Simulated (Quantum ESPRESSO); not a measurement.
Computed results, one entry a study.

**SrO (Fm-3m): Raman and infrared activity**

The structure is cubic, space group Fm-3m (No. 225). The conventional cell has a = 5.061 Å, b = 5.061 Å, c = 5.061 Å, α = 90.00°, β = 90.00°, γ = 90.00°. Sr has 6 O at 2.53 Å nearest. Nearest to O lie 6 Sr at 2.53 Å. Farther neighbours and most contacts between anions are not listed.

```xyz
2
Lattice="-2.5305 0.0000 2.5305 0.0000 2.5305 2.5305 -2.5305 2.5305 0.0000" Properties=species:S:1:pos:R:3 pbc="T T T"
Sr   -2.5305    2.5305    2.5305
O     0.0000    0.0000    0.0000
```

```
method                                                                 : DFT LDA, scalar-relativistic, plane waves, PseudoDojo norm-conserving pseudopotentials
program                                                                : Quantum ESPRESSO 8.0 development, patched
settings of one run                                                    : cutoff 84 Ry, 8×8×8 k-mesh, fixed occupations, response threshold 1.00e-18, field response on, Raman on, q point (0, 0, 0)
notes                                                                  : The database entry behind the starting cell differs from later determinations by our own check (about 0.5 % short). These are harmonic frequencies at zero temperature: anharmonic shifts and linewidths and thermal expansion are left out.
space group after relaxation                                           : Fm-3m
volume per atom                                                        : 16.2 Å³
gap on the k-mesh                                                      : 3.13 eV
highest optical zone-centre mode (no LO-TO term)                       : 216.7 cm⁻¹
highest mode moved by the LO-TO term                                   : 474.4 cm⁻¹
mean high-frequency dielectric constant                                : 3.86
largest Born charge in size (third of the trace)                       : 2.48 e
mean static dielectric constant                                        : 18.5
imaginary optical modes at the zone centre (no q mesh in this session) : none
```

No mode is Raman active in this structure; the strongest infrared line lies at 217 cm⁻¹. At the LDA level the optical modes of SrO (Fm-3m) at the zone centre (no LO-TO term) lie at 217 cm⁻¹.

Measured cost of this study's runs, whether or not they are used above (LDA, SrO, 2 atoms), on shared hosts:

| program | run | k-mesh | cutoff | hardware | runs | wall time |
| --- | --- | --- | --- | --- | --- | --- |
| Quantum ESPRESSO's pw.x | SCF | 6×6×6 | 84 Ry | 4 MPI ranks of Intel Xeon 6975P-C (Granite Rapids) | 1 | 2.9 s |
| Quantum ESPRESSO's pw.x | cell relaxation | 8×8×8 | 101 Ry | 4 MPI ranks of Intel Xeon 6975P-C (Granite Rapids) | 1 | 22 s |
| Quantum ESPRESSO's pw.x | SCF | 8×8×8 | 84 Ry | 4 MPI ranks of Intel Xeon 6975P-C (Granite Rapids) | 1 | 4.3 s |
| Quantum ESPRESSO's ph.x | phonons by linear response | 8×8×8 | 84 Ry | 4 MPI ranks of Intel Xeon 6975P-C (Granite Rapids) | 1 | 2.2 min |
| Quantum ESPRESSO's dynmat.x | zone-centre modes, IR and Raman | 8×8×8 | 84 Ry | 1 thread of Intel Xeon 6975P-C (Granite Rapids) | 3 | 0.62 to 0.65 s each |
| Quantum ESPRESSO's dynmat.x | zone-centre modes, IR and Raman (altered settings) | 8×8×8 | 84 Ry | 1 thread of Intel Xeon 6975P-C (Granite Rapids) | 1 | 0.61 s |

Each time is that of one step. Some steps read the files of earlier runs, which need not all be listed here.

[Host names and launcher messages were left out of these logs when they were recorded.]

[Logs are printed without paths, hosts, clocks, repeated set-up lines and the standing remarks that a program may print on its own settings, such as how far it seeks lower states.]

[Hosts, paths, dates, database ids (printed as entryN), source tags and the programs' standing remarks are cut or masked in the printed files.]
